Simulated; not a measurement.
# The valence band of ZnCu2SnSe4 as photoemission sees it, part 3 of 4

What would valence photoemission of ZnCu2SnSe4 look like, and what sets its shape?

DFT, PBE, plane-wave PAW, default files, scalar-relativistic (the session's first sound run).

So far. Step 2 (The base run): The DOS rests on a finite mesh, so a small value at the Fermi level is uncertain. At the Fermi level the DOS is 0.01 states/eV a cell, a small value.

### Step 5. With LDA

This step: DFT, LDA, plane-wave PAW, default files, scalar-relativistic.

The run is repeated with LDA on the same cell, to see how much the levels hang on the functional.

Contents of input.yaml:

```yaml
crystal:
  lattice:
    - [-2.885637, 2.885637, 5.739831]
    - [2.885637, -2.885637, 5.739831]
    - [2.885637, 2.885637, -5.739831]
  atoms:
    - { symbol: Sn, position: [0.5, 0.5, 0.0] }
    - { symbol: Se, position: [0.363466, 0.889713, 0.99322] }
    - { symbol: Se, position: [0.896493, 0.370246, 0.00678] }
    - { symbol: Se, position: [0.110287, 0.103507, 0.473753] }
    - { symbol: Se, position: [0.629754, 0.636534, 0.526247] }
    - { symbol: Zn, position: [0.75, 0.25, 0.5] }
    - { symbol: Cu, position: [0.0, 0.0, 0.0] }
    - { symbol: Cu, position: [0.25, 0.75, 0.5] }
kpoints:
  mp_grid: { grid: [8, 8, 8] }
  band_path:
    path:
      - [[0.0, 0.0, 0.0], [0.0, 0.0, 0.5], [0.25, 0.25, 0.25], [0.0, 0.5, 0.0], [0.0, 0.0, 0.0], [0.5, 0.5, -0.5], [0.313187, 0.686813, -0.313187]]
      - [[-0.313187, 0.313187, 0.313187], [0.0, 0.0, 0.0]]
      - [[0.0, 0.0, 0.5], [-0.126373, 0.126373, 0.5]]
      - [[0.5, 0.5, -0.126373], [0.5, 0.5, -0.5]]
    npoints: 10
scf:
  occupations: { method: fermi_dirac, width: 0.05 }
  n_extra_bands: 20
hamiltonian:
  xc: lda
  pseudopotentials: { kind: paw }
output:
  forces: true
  stress: true
  dos:
    projected: true
    de: 0.05
    e_range: [-36, 12]
    nscf_kmesh: { grid: [14, 14, 14] }
  fatbands: true
```

The run is started by

```
> dft run input.yaml --threads 4 --pin off --max-ram 12288MiB --backend cpu --events-out ev --progress --plain --runs-dir out
```

Numbers of over 12 decimals in the logs are rounded to 6 here.

The program printed:

```text
[...]
Crystal: 8 atoms, lattice volume = 191.180 Å³
Basis set: ecut = 420 eV, 3739 PW (Γ)
Bands: 84, of which v1, the nominal top of the filled ones, is band 64 counted from 1 (63 counted from 0)
Symmetry: 4 space group operations
[...]
k-points: 78 of 512 (time reversal used)
[...]
SCF iter   1: F=—  HF=-43772.855585 eV  |F-HF|=—  |Δ(HF+E_count)|=         —  Δρ=9.66e-3  dr2=9.11e-2  ethr=1.77e-3  ⟨swp⟩=5.8  Hψ=24817  notcnv=0  defer=465
[...]
SCF iter  10: F=-43772.834056 eV  HF=-43772.834056 eV  |F-HF|=2.60e-9  |Δ(HF+E_count)|=   5.60e-8  Δρ=1.65e-6  dr2=7.28e-9  ethr=7.81e-11  ⟨swp⟩=11.1  Hψ=33634  notcnv=0
SCF 1 converged in 10 iterations: F = -43772.834056 eV  dr2 = 7.28e-9
[...]
SCF converged after 10 iterations
Free energy (F): -43772.834056 eV
[...]
Internal energy: -43772.831940 eV  (E = F + TS)
E sigma→0 (E₀):  -43772.832998 eV
Entropy (-TS):   -0.002115 eV (-0.264 meV/atom)
Fermi energy:    7.868786 eV
[...]
--- Forces (eV/Å), atoms counted from 1 ---
  atom   1  Sn     0.00000000    -0.00000000     0.00000000
  atom   2  Se     0.01014980    -0.16334268     0.05237969
  atom   3  Se    -0.01014980     0.16334268     0.05237969
  atom   4  Se    -0.16334268    -0.01014980    -0.05237969
  atom   5  Se     0.16334268     0.01014980    -0.05237969
  atom   6  Zn    -0.00000000     0.00000000     0.00000000
  atom   7  Cu    -0.00000000    -0.00000000     0.00000000
  atom   8  Cu     0.00000000    -0.00000000     0.00000000
  max |Σ_I F_I| component: 5.55e-17 eV/Å
--- Stress (GPa, compression-positive) ---
       -5.115994      -0.000000      -0.000000
        0.000000      -5.115994      -0.000000
       -0.000000      -0.000000      -4.970285
  P = ⅓ Tr σ = -5.0674 GPa (-50.674 kbar)
--- Band table (eV; the first three rows and the last of 78) ---
  k-point 0: bands = [... 60 lower, 6.2642, 7.3814, 7.7687, 7.7687, 7.8158, 9.4690, 9.9637, 11.1409, ... 16 higher]
  k-point 1: bands = [... 60 lower, 6.3868, 6.8004, 7.6072, 7.7317, 8.3099, 9.8036, 10.2889, 11.0030, ... 16 higher]
  k-point 2: bands = [... 60 lower, 6.4046, 6.6328, 7.1730, 7.6204, 8.6208, 10.2846, 10.4820, 10.8577, ... 16 higher]
  k-point 77: bands = [... 60 lower, 6.6744, 6.6744, 6.9066, 6.9066, 8.6193, 9.5323, 9.5323, 9.7490, ... 16 higher]
```

Wall time 2.4 min (4 threads of Intel Xeon Platinum 8375C at 2.90GHz (Ice Lake), shared host); peak memory 3 GiB.

This step gave:

| Property | Result |
| --- | --- |
| free energy | -43772.8341 eV |
| energy at zero smearing | -43772.8330 eV |
| smearing term TS | 0.002115 eV |
| Fermi energy | 7.869 eV |
| pressure | -5.067 GPa |
| zero of energy | Fermi level |
| share of occupied states in no projected shell | 0.0083 of the occupied states in the window |
| DOS at the Fermi level | 0.0294 states/eV/cell |

The electronic bands at the labelled points (eV, zero at the Fermi level; # counts the bands kept):

```tsv
point	#24	#25	#26	#27	#28	#29	#30	#31
Γ	-1.62	-0.50	-0.12	-0.12	-0.07	1.58	2.08	3.26
halfway	-1.48	-1.25	-0.71	-0.26	0.74	2.40	2.60	2.97
X	-0.96	-0.83	-0.63	-0.47	-0.01	1.57	2.40	3.50
halfway	-0.94	-0.85	-0.70	-0.60	0.19	1.81	2.35	3.18
P	-0.89	-0.87	-0.75	-0.73	0.35	2.14	2.29	2.83
halfway	-1.23	-1.09	-0.88	-0.78	0.73	2.25	2.72	3.14
N	-1.31	-1.25	-1.18	-0.65	1.14	2.60	2.73	3.62
halfway	-1.49	-1.20	-0.60	-0.31	0.80	2.36	2.44	2.87
Γ	-1.62	-0.50	-0.12	-0.12	-0.07	1.58	2.08	3.26
halfway	-1.56	-1.11	-0.49	-0.49	0.68	1.73	2.31	2.39
M	-1.21	-1.21	-0.98	-0.98	0.73	1.65	1.65	1.86
halfway	-1.39	-1.13	-0.98	-0.88	0.83	1.76	2.03	2.38
S	-1.48	-1.22	-0.80	-0.68	0.98	2.05	2.53	3.30
jump to S0	-1.48	-1.22	-0.80	-0.68	0.98	2.05	2.53	3.30
halfway	-1.42	-1.22	-0.65	-0.52	1.01	2.57	2.73	2.82
Γ	-1.62	-0.50	-0.12	-0.12	-0.07	1.58	2.08	3.26
jump to X	-0.96	-0.83	-0.63	-0.47	-0.01	1.57	2.40	3.50
halfway	-0.96	-0.85	-0.68	-0.54	0.08	1.64	2.54	3.52
R	-0.97	-0.90	-0.80	-0.69	0.28	1.81	2.85	3.34
jump to G	-0.97	-0.90	-0.80	-0.69	0.28	1.81	2.85	3.34
halfway	-1.13	-1.07	-0.99	-0.97	0.81	2.04	2.23	2.62
M	-1.21	-1.21	-0.98	-0.98	0.73	1.65	1.65	1.86
```

Of the projections kept (Sn s, Sn p, Se s, Se p, Zn s, Zn d, Cu s, Cu d, not projected), the largest for each band there; the rest of the weight can lie on other orbitals:

```tsv
point	#24	#25	#26	#27	#28	#29	#30	#31
Γ	Cu d 0.81	Se p 0.25	Se p 0.60	Se p 0.60	Se p 0.60	Sn p 0.54	Se p 0.33	Sn p 0.58
X	Cu d 0.53	Cu d 0.48	Se p 0.48	Se p 0.53	Se p 0.51	Zn s 0.32	Sn p 0.52	not projected 0.31
P	Cu d 0.50	Se p 0.48	Cu d 0.49	Se p 0.48	Se p 0.60	Zn s 0.41	Sn p 0.52	Sn p 0.35
N	Cu d 0.58	Cu d 0.60	Cu d 0.59	Cu d 0.47	Se p 0.64	Sn p 0.51	Sn p 0.46	Se p 0.31
Γ	Cu d 0.81	Se p 0.25	Se p 0.60	Se p 0.60	Se p 0.60	Sn p 0.54	Se p 0.33	Sn p 0.58
M	Cu d 0.54	Cu d 0.54	Cu d 0.54	Cu d 0.54	Se p 0.58	Sn p 0.50	Sn p 0.50	Sn p 0.65
```

Maxima picked by a test of local sharpness, so broad peaks and shoulders can be missing; peaks within 0.45 eV of a curve's cut are left out. Valence peaks, by row:

```tsv
photon energy (eV)	binding energy (eV)	height (% of the maximum within 13 eV)	main shell	its share (%)
21.2	7.2	30.33	Zn 3d	73.51
21.2	3.35	100	Se 4p	79.55
21.2	1.9	76.39	Cu 3d	75.62
40.8	22.1	48.4	Sn 4d	99.86
40.8	7.15	58.88	Zn 3d	97.49
40.8	3.2	41.23	Cu 3d	78.06
40.8	1.95	100	Cu 3d	97.79
600	22.1	71.61	Sn 4d	99.82
600	13.3	12.76	Se 4s	82.9
600	7.15	100	Zn 3d	97.4
600	3.2	46.92	Cu 3d	66.85
600	1.95	99.3	Cu 3d	95.97
1487	22.1	165.7	Sn 4d	99.8
1487	13.3	44.58	Se 4s	89.86
1487	7.15	100	Zn 3d	92.38
1487	3.25	72.17	Se 4p	54.39
1487	1.95	98.08	Cu 3d	88.15
9252	22.1	67.55	Sn 4d	98.88
9252	13.3	137.1	Se 4s	94.89
9252	7.85	33.19	Sn 5s	61.45
9252	3.5	51.36	Se 4p	79.55
9252	1.4	30.9	Se 4p	51.41
```

Spectra as before, but with a recipe of its own (widths, and in some runs the light), which changes peak heights and what is resolved: Gaussian 0.45 eV, Lorentzian 0.1 eV plus 0.05 times the binding energy, unpolarised light, analyser at 54.7°, Fermi edge at 300 K; some photon energies differ too.

The two runs compared:

```tsv
quantity	this run	base run	difference
DOS at the Fermi level (states/eV/cell)	0.0294	0.0118	0.0176
```

### Step 6. With r²SCAN

This step: DFT, r2SCAN, plane-wave PAW, default files, scalar-relativistic.

The run is repeated with r²SCAN on the same cell, to see how much the levels hang on the functional.

Edit input.yaml of step 5 so:

```diff
@@ -27,3 +27,3 @@
 hamiltonian:
-  xc: lda
+  xc: r2scan
   pseudopotentials: { kind: paw }
```

The program printed:

```text
[...]
Crystal: 8 atoms, lattice volume = 191.180 Å³
Basis set: ecut = 500 eV, 4893 PW (Γ), exchange–correlation on 216×216×216 points (64 copies of the dense FFT grid, shifted against one another)
Bands: 84, of which v1, the nominal top of the filled ones, is band 64 counted from 1 (63 counted from 0)
Symmetry: 4 space group operations
[...]
k-points: 78 of 512 (time reversal used)
[...]
SCF iter   1: F=—  HF=-44543.131664 eV  |F-HF|=—  |Δ(HF+E_count)|=         —  Δρ=2.22e-2  dr2=6.24e-1  dr2_τ=1.43e-2  ethr=1.77e-3  ⟨swp⟩=5.8  Hψ=24822  notcnv=0  defer=442
[...]
SCF iter  10: F=-44543.052184 eV  HF=-44543.052184 eV  |F-HF|=8.14e-9  |Δ(HF+E_count)|=   1.15e-7  Δρ=4.67e-6  dr2=5.37e-8  dr2_τ=5.27e-10  ethr=7.81e-11  ⟨swp⟩=10.3  Hψ=37945  notcnv=0
SCF 1 converged in 10 iterations: F = -44543.052184 eV  dr2 = 5.37e-8
[...]
SCF converged after 10 iterations
Free energy (F): -44543.052184 eV
[...]
Internal energy: -44543.051181 eV  (E = F + TS)
E sigma→0 (E₀):  -44543.051683 eV
Entropy (-TS):   -0.001002 eV (-0.125 meV/atom)
Fermi energy:    8.097330 eV
[...]
--- Forces (eV/Å), atoms counted from 1 ---
  atom   1  Sn     0.00000000    -0.00000000     0.00000000
  atom   2  Se    -0.06324967     0.03071060    -0.03204422
  atom   3  Se     0.06324967    -0.03071060    -0.03204422
  atom   4  Se     0.03071060     0.06324967     0.03204422
  atom   5  Se    -0.03071060    -0.06324967     0.03204422
  atom   6  Zn    -0.00000000     0.00000000     0.00000000
  atom   7  Cu    -0.00000000    -0.00000000     0.00000000
  atom   8  Cu     0.00000000    -0.00000000     0.00000000
  max |Σ_I F_I| component: 4.51e-17 eV/Å
--- Stress (GPa, compression-positive) ---
       -2.090888      -0.000000      -0.000000
        0.000000      -2.090888      -0.000000
       -0.000000      -0.000000      -1.937293
  P = ⅓ Tr σ = -2.0397 GPa (-20.397 kbar)
--- Band table (eV; the first three rows and the last of 78) ---
  k-point 0: bands = [... 60 lower, 6.5544, 7.9496, 7.9496, 7.9699, 8.0011, 9.9527, 10.5414, 11.6288, ... 16 higher]
  k-point 1: bands = [... 60 lower, 6.6512, 7.1762, 7.8064, 7.9140, 8.7021, 10.3055, 10.8711, 11.5006, ... 16 higher]
  k-point 2: bands = [... 60 lower, 6.7131, 6.8841, 7.4100, 7.8077, 9.0202, 10.8305, 11.0758, 11.4166, ... 16 higher]
  k-point 77: bands = [... 60 lower, 6.9026, 6.9026, 7.1364, 7.1364, 8.9959, 10.0241, 10.0241, 10.2619, ... 16 higher]
```

It took 3.8 min on 4 threads; peak memory 4.1 GiB.

This step gave:

- free energy: -44543.0522 eV
- energy at zero smearing: -44543.0517 eV
- smearing term TS: 0.001002 eV
- Fermi energy: 8.097 eV
- pressure: -2.040 GPa
- share of occupied states in no projected shell: 0.0078 of the occupied states in the window
- DOS at the Fermi level: 0.005 states/eV/cell

Electronic bands along the path, in eV, zero at the Fermi level; # counts the bands kept:

```tsv
point	#24	#25	#26	#27	#28	#29	#30	#31
Γ	-1.60	-0.20	-0.20	-0.18	-0.15	1.80	2.39	3.48
halfway	-1.44	-1.27	-0.74	-0.34	0.87	2.68	2.92	3.27
X	-0.99	-0.89	-0.68	-0.54	0.18	1.97	2.71	3.75
halfway	-0.97	-0.90	-0.74	-0.65	0.34	2.19	2.67	3.53
P	-0.93	-0.93	-0.78	-0.77	0.47	2.49	2.63	3.21
halfway	-1.23	-1.12	-0.89	-0.81	0.85	2.59	3.04	3.41
N	-1.34	-1.26	-1.18	-0.68	1.26	2.87	3.00	3.90
halfway	-1.48	-1.14	-0.66	-0.38	0.92	2.62	2.71	3.12
Γ	-1.60	-0.20	-0.20	-0.18	-0.15	1.80	2.39	3.48
halfway	-1.56	-1.01	-0.56	-0.56	0.78	1.95	2.61	2.61
M	-1.25	-1.25	-1.01	-1.01	0.84	1.87	1.87	2.11
halfway	-1.40	-1.15	-1.01	-0.91	0.94	1.99	2.26	2.64
S	-1.47	-1.23	-0.84	-0.73	1.11	2.30	2.82	3.60
jump to S0	-1.47	-1.23	-0.84	-0.73	1.11	2.30	2.82	3.60
halfway	-1.42	-1.17	-0.71	-0.57	1.12	2.89	2.96	3.08
Γ	-1.60	-0.20	-0.20	-0.18	-0.15	1.80	2.39	3.48
jump to X	-0.99	-0.89	-0.68	-0.54	0.18	1.97	2.71	3.75
halfway	-0.99	-0.90	-0.73	-0.60	0.25	2.03	2.85	3.73
R	-1.00	-0.93	-0.84	-0.73	0.44	2.19	3.15	3.57
jump to G	-1.00	-0.93	-0.84	-0.73	0.44	2.19	3.15	3.57
halfway	-1.13	-1.08	-1.02	-0.99	0.92	2.29	2.46	2.92
M	-1.25	-1.25	-1.01	-1.01	0.84	1.87	1.87	2.11
```

Of the projections kept (Sn s, Sn p, Se s, Se p, Zn s, Zn d, Cu s, Cu d, not projected), the largest for each band there; the rest of the weight can lie on other orbitals:

```tsv
point	#24	#25	#26	#27	#28	#29	#30	#31
Γ	Cu d 0.84	Se p 0.54	Se p 0.54	Se p 0.28	Se p 0.55	Sn p 0.54	Se p 0.29	Sn p 0.58
X	Cu d 0.59	Cu d 0.55	Cu d 0.53	Cu d 0.49	Se p 0.49	Zn s 0.32	Sn p 0.54	Sn p 0.42
P	Cu d 0.56	Cu d 0.55	Cu d 0.53	Cu d 0.55	Se p 0.57	Zn s 0.41	Sn p 0.54	Sn p 0.40
N	Cu d 0.66	Cu d 0.67	Cu d 0.65	Cu d 0.52	Se p 0.61	Sn p 0.54	Sn p 0.47	Sn p 0.42
Γ	Cu d 0.84	Se p 0.54	Se p 0.54	Se p 0.28	Se p 0.55	Sn p 0.54	Se p 0.29	Sn p 0.58
M	Cu d 0.60	Cu d 0.60	Cu d 0.60	Cu d 0.60	Se p 0.56	Sn p 0.50	Sn p 0.50	Sn p 0.65
```

The two runs compared:

```tsv
quantity	this run	base run	difference
DOS at the Fermi level (states/eV/cell)	0.005	0.0118	-0.0068
```

Of the bands kept, 1 crosses the Fermi level on this path.

### Step 7. Another Hubbard U: Cu 2.4 eV

This step: DFT, PBE+U, plane-wave PAW, default files, scalar-relativistic.

U isn't known exactly, so another value shows how far the peaks follow it.

Edit input.yaml of step 6 so:

```diff
@@ -27,4 +27,5 @@
 hamiltonian:
-  xc: r2scan
+  xc: pbe
   pseudopotentials: { kind: paw }
+  hubbard: [{ species: Cu, l: d, u_eff: 2.4 }]
 output:
```

The program printed:

```text
[...]
Crystal: 8 atoms, lattice volume = 191.180 Å³
Basis set: ecut = 420 eV, 3739 PW (Γ), exchange–correlation on 96×96×96 points (8 copies of the dense FFT grid, shifted against one another)
Bands: 84, of which v1, the nominal top of the filled ones, is band 64 counted from 1 (63 counted from 0)
Symmetry: 4 space group operations
[...]
k-points: 78 of 512 (time reversal used)
[...]
SCF iter   1: F=—  HF=-44474.075367 eV  |F-HF|=—  |Δ(HF+E_count)|=         —  Δρ=5.30e-2  dr2=5.15e0  ethr=3.10e-3  ⟨swp⟩=5.8  Hψ=23940  notcnv=0  defer=291
[...]
SCF iter  13: F=-44472.647175 eV  HF=-44472.647175 eV  |F-HF|=8.66e-9  |Δ(HF+E_count)|=   1.15e-9  Δρ=2.25e-6  dr2=8.24e-9  ethr=7.81e-11  ⟨swp⟩=11.4  Hψ=35533  notcnv=0
SCF 1 converged in 13 iterations: F = -44472.647175 eV  dr2 = 8.24e-9
[...]
SCF converged after 13 iterations
Free energy (F): -44472.647175 eV
[...]
Internal energy: -44472.646216 eV  (E = F + TS)
E sigma→0 (E₀):  -44472.646696 eV
Entropy (-TS):   -0.000959 eV (-0.120 meV/atom)
Fermi energy:    8.017436 eV
[...]
--- Forces (eV/Å), atoms counted from 1 ---
  atom   1  Sn     0.00000000    -0.00000000     0.00000000
  atom   2  Se    -0.05106585     0.05244948    -0.00590807
  atom   3  Se     0.05106585    -0.05244948    -0.00590807
  atom   4  Se     0.05244948     0.05106585     0.00590807
  atom   5  Se    -0.05244948    -0.05106585     0.00590807
  atom   6  Zn    -0.00000000     0.00000000     0.00000000
  atom   7  Cu    -0.00000000    -0.00000000     0.00000000
  atom   8  Cu     0.00000000    -0.00000000     0.00000000
  max |Σ_I F_I| component: 2.43e-17 eV/Å
--- Stress (GPa, compression-positive) ---
        0.125329       0.000000      -0.000000
       -0.000000       0.125329      -0.000000
       -0.000000      -0.000000       0.288302
  P = ⅓ Tr σ = 0.1797 GPa (1.797 kbar)
--- Band table (eV; the first three rows and the last of 78) ---
  k-point 0: bands = [... 60 lower, 6.0817, 7.8460, 7.8821, 7.8821, 7.9279, 9.9093, 10.4190, 11.5304, ... 16 higher]
  k-point 1: bands = [... 60 lower, 6.2967, 6.9417, 7.7085, 7.8428, 8.6486, 10.2448, 10.7379, 11.3992, ... 16 higher]
  k-point 2: bands = [... 60 lower, 6.3628, 6.6280, 7.2271, 7.7246, 8.9803, 10.7269, 10.9275, 11.2892, ... 16 higher]
  k-point 77: bands = [... 60 lower, 6.6935, 6.6935, 6.9328, 6.9328, 8.9537, 9.9747, 9.9747, 10.1911, ... 16 higher]
Occupation matrices written to <dir>
```

Run time: 2.6 min. Hardware: 4 threads; peak memory 4.9 GiB.

This step gave:

| Item | Value |
| --- | --- |
| free energy | -44472.6472 eV |
| energy at zero smearing | -44472.6467 eV |
| smearing term TS | 9.59e-4 eV |
| Fermi energy | 8.017 eV |
| pressure | 0.1797 GPa |
| share of occupied states in no projected shell | 0.0079 of the occupied states in the window |
| DOS at the Fermi level | 0.0047 states/eV/cell |

The electronic bands at the labelled points (eV, zero at the Fermi level; # counts the bands kept):

```tsv
point	#24	#25	#26	#27	#28	#29	#30	#31
Γ	-1.99	-0.23	-0.19	-0.19	-0.15	1.83	2.34	3.46
halfway	-1.71	-1.45	-0.85	-0.35	0.91	2.65	2.85	3.21
X	-1.12	-0.97	-0.76	-0.58	0.19	1.87	2.66	3.73
halfway	-1.09	-0.98	-0.82	-0.72	0.36	2.09	2.61	3.45
P	-1.03	-1.00	-0.88	-0.85	0.52	2.40	2.56	3.12
halfway	-1.42	-1.27	-1.00	-0.92	0.89	2.51	2.97	3.37
N	-1.52	-1.44	-1.36	-0.77	1.30	2.83	2.94	3.86
halfway	-1.75	-1.38	-0.70	-0.40	0.95	2.60	2.68	3.10
Γ	-1.99	-0.23	-0.19	-0.19	-0.15	1.83	2.34	3.46
halfway	-1.83	-1.24	-0.59	-0.59	0.81	1.97	2.58	2.63
M	-1.38	-1.38	-1.14	-1.14	0.88	1.90	1.90	2.12
halfway	-1.60	-1.33	-1.14	-1.01	0.98	2.01	2.27	2.63
S	-1.76	-1.44	-0.94	-0.81	1.15	2.30	2.76	3.54
jump to S0	-1.76	-1.44	-0.94	-0.81	1.15	2.30	2.76	3.54
halfway	-1.66	-1.40	-0.77	-0.64	1.16	2.83	2.96	3.04
Γ	-1.99	-0.23	-0.19	-0.19	-0.15	1.83	2.34	3.46
jump to X	-1.12	-0.97	-0.76	-0.58	0.19	1.87	2.66	3.73
halfway	-1.12	-0.98	-0.82	-0.65	0.27	1.93	2.79	3.71
R	-1.13	-1.05	-0.93	-0.80	0.47	2.09	3.09	3.54
jump to G	-1.13	-1.05	-0.93	-0.80	0.47	2.09	3.09	3.54
halfway	-1.31	-1.25	-1.15	-1.12	0.96	2.29	2.47	2.88
M	-1.38	-1.38	-1.14	-1.14	0.88	1.90	1.90	2.12
```

Of the projections kept (Sn s, Sn p, Se s, Se p, Zn s, Zn d, Cu s, Cu d, not projected), the largest for each band there; the rest of the weight can lie on other orbitals:

```tsv
point	#24	#25	#26	#27	#28	#29	#30	#31
Γ	Cu d 0.69	Se p 0.29	Se p 0.68	Se p 0.68	Se p 0.68	Sn p 0.55	Se p 0.32	Sn p 0.58
X	Se p 0.54	Se p 0.61	Se p 0.60	Se p 0.64	Se p 0.52	Zn s 0.32	Sn p 0.53	Sn p 0.37
P	Se p 0.57	Se p 0.62	Se p 0.54	Se p 0.60	Se p 0.61	Zn s 0.41	Sn p 0.53	Sn p 0.38
N	Se p 0.46	Se p 0.53	Se p 0.49	Se p 0.56	Se p 0.64	Sn p 0.52	Sn p 0.46	Se p 0.31
Γ	Cu d 0.69	Se p 0.29	Se p 0.68	Se p 0.68	Se p 0.68	Sn p 0.55	Se p 0.32	Sn p 0.58
M	Se p 0.53	Se p 0.53	Se p 0.56	Se p 0.56	Se p 0.60	Sn p 0.50	Sn p 0.50	Sn p 0.65
```

Maxima picked by a test of local sharpness, so broad peaks and shoulders can be missing; peaks within 0.45 eV of a curve's cut are left out. Valence peaks, by row:

```tsv
photon energy (eV)	binding energy (eV)	height (% of the maximum within 13 eV)	main shell	its share (%)
21.2	7.7	17.38	Se 4p	90.78
21.2	6.95	38.95	Zn 3d	73.45
21.2	5.35	30.44	Se 4p	93.75
21.2	3.7	100	Se 4p	79.15
21.2	3.2	71.26	Se 4p	76.5
21.2	2.5	51.34	Cu 3d	64.38
21.2	1.4	45.61	Se 4p	79.45
21.2	0.85	40.67	Se 4p	85.04
100	22.2	37.1	Sn 4d	99.9
100	13.1	6.508	Se 4s	78.95
100	7.65	5.895	Zn 3d	79.43
100	6.95	100	Zn 3d	99.34
100	3.65	33.92	Cu 3d	94.7
100	3.2	28.96	Cu 3d	92.65
100	2.55	58.14	Cu 3d	98.98
150	22.2	5.321	Sn 4d	99.29
150	13.1	5.867	Se 4s	78.44
150	7.65	5.88	Zn 3d	79.62
150	6.95	100	Zn 3d	99.34
150	3.65	31.76	Cu 3d	93.2
150	3.2	27.11	Cu 3d	91.22
150	2.55	53.7	Cu 3d	98.78
1487	22.2	381.3	Sn 4d	99.9
1487	13.1	56.88	Se 4s	93.3
1487	7.7	17.62	Sn 5s	35.63
1487	6.95	100	Zn 3d	94.73
1487	5.35	13.32	Se 4p	66.27
1487	3.7	49.92	Se 4p	49.05
1487	3.2	38.81	Cu 3d	50.15
1487	2.5	48.36	Cu 3d	85.17
8048	22.2	119.5	Sn 4d	99.48
8048	13.1	126.5	Se 4s	96.47
8048	7.7	26.35	Sn 5s	69.17
8048	6.95	15.83	Zn 3d	54.97
8048	5.4	12.63	Se 4p	50.73
8048	3.7	23.38	Se 4p	76.55
8048	3.2	16.64	Se 4p	74.08
8048	2.45	10.93	Se 4p	38.65
```

Spectra as before, but with a recipe of its own (widths, and in some runs the light), which changes peak heights and what is resolved: Gaussian 0.3 eV, Lorentzian 0.1 eV plus 0 times the binding energy, unpolarised light, analyser at 90°, Fermi edge at 300 K; some photon energies differ too.

Side by side:

```tsv
quantity	this run	base run	difference
DOS at the Fermi level (states/eV/cell)	0.0047	0.0118	-0.00710
```

[end of part 3 of 4]

[Logs are printed without paths, hosts, clocks, repeated set-up lines and the standing remarks that a program may print on its own settings, such as how far it seeks lower states.]

[Hosts, paths, dates, database ids (printed as entryN), source tags and the programs' standing remarks are cut or masked in the printed files.]

[Maps of the electrostatic potential energy from the program leave out the sawtooth potential of an applied field or a dipole correction, so their vacuum need not be flat; work functions include it.]

[Peak lists hold at most the 14 tallest peaks of each spectrum; further lines can be left out.]
